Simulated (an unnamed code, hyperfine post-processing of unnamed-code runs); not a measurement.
# A contact shift by hand: 31P in LiFeP2O7

A spin-polarised calculation (DFT, PBEsol+U, plane-wave PAW, default files (PAW set soft_2), collinear spin, scalar-relativistic; the unnamed code) with all Fe moments parallel (S = 2.5 each) puts a spin density ρ↑ − ρ↓ of 0.5082 e/Å³, counted along the moments, at one P nucleus (3 Fe through links of 130 to 138° (2) and 144° (1)). Take g = 2, spin-only moments and Θ = 0 K (a pure Curie law); γ/2π of 31P is 17.2515 MHz/T.

**Task.** Find the contact field, the hyperfine constant and the contact shift at 340 K and 270 K, supposing that the crystal is a paramagnet with these local moments at both.

1. A spin density ρ_s carries a moment density μB ρ_s, and the contact field is B_c = (2μ₀/3) μB ρ_s. For 1 e/Å³ that is 7.769 T, so B_c = 3.948 T.

2. With H = A S·I summed over the ions, A = γB_c/(2πS) = 17.2515 × 3.948 / 2.5 = 27.2 MHz.

3. In a field B0 the paramagnet reaches only a fraction of saturation, M/M_sat = g μB (S + 1) B0 / [3 k_B (T − Θ)]. At 340 K this is 4.6098e-03 per tesla, or 3.25 % at 7.05 T.

4. The shift is that fraction of B_c over B0, so B0 drops out: δ = 3.948 × 4.6098e-03 × 10⁶ = 18200 ppm at 340 K.

5. At 270 K it scales by (340 − Θ)/(270 − Θ) = 1.259, to 22900 ppm.

6. The sign says that the spin at the nucleus is parallel to the Fe moments, as where half-filled orbitals delocalise onto the site. Over this level and the 2 others of the session's ladder with the same moment and an open gap (any hybrids aside), the field runs from 3.95 to 4.10 T. Spin flips in this cell gave a rough Θ of -96 K, not relied on, which would scale the first shift by 0.78. Orbital and pseudocontact parts are not included.

Measured cost: 43 s on 4 threads of Intel Xeon Platinum 8488C (Sapphire Rapids), shared host (unnamed code, SCF and fields at the nuclei, PBEsol+U, spin-polarised, LiFeP2O7, 22 atoms, k-mesh 5×3×4, cutoff 420 eV).

[Hosts, paths, dates, database ids (printed as entryN), source tags and the programs' standing remarks are cut or masked in the printed files.]
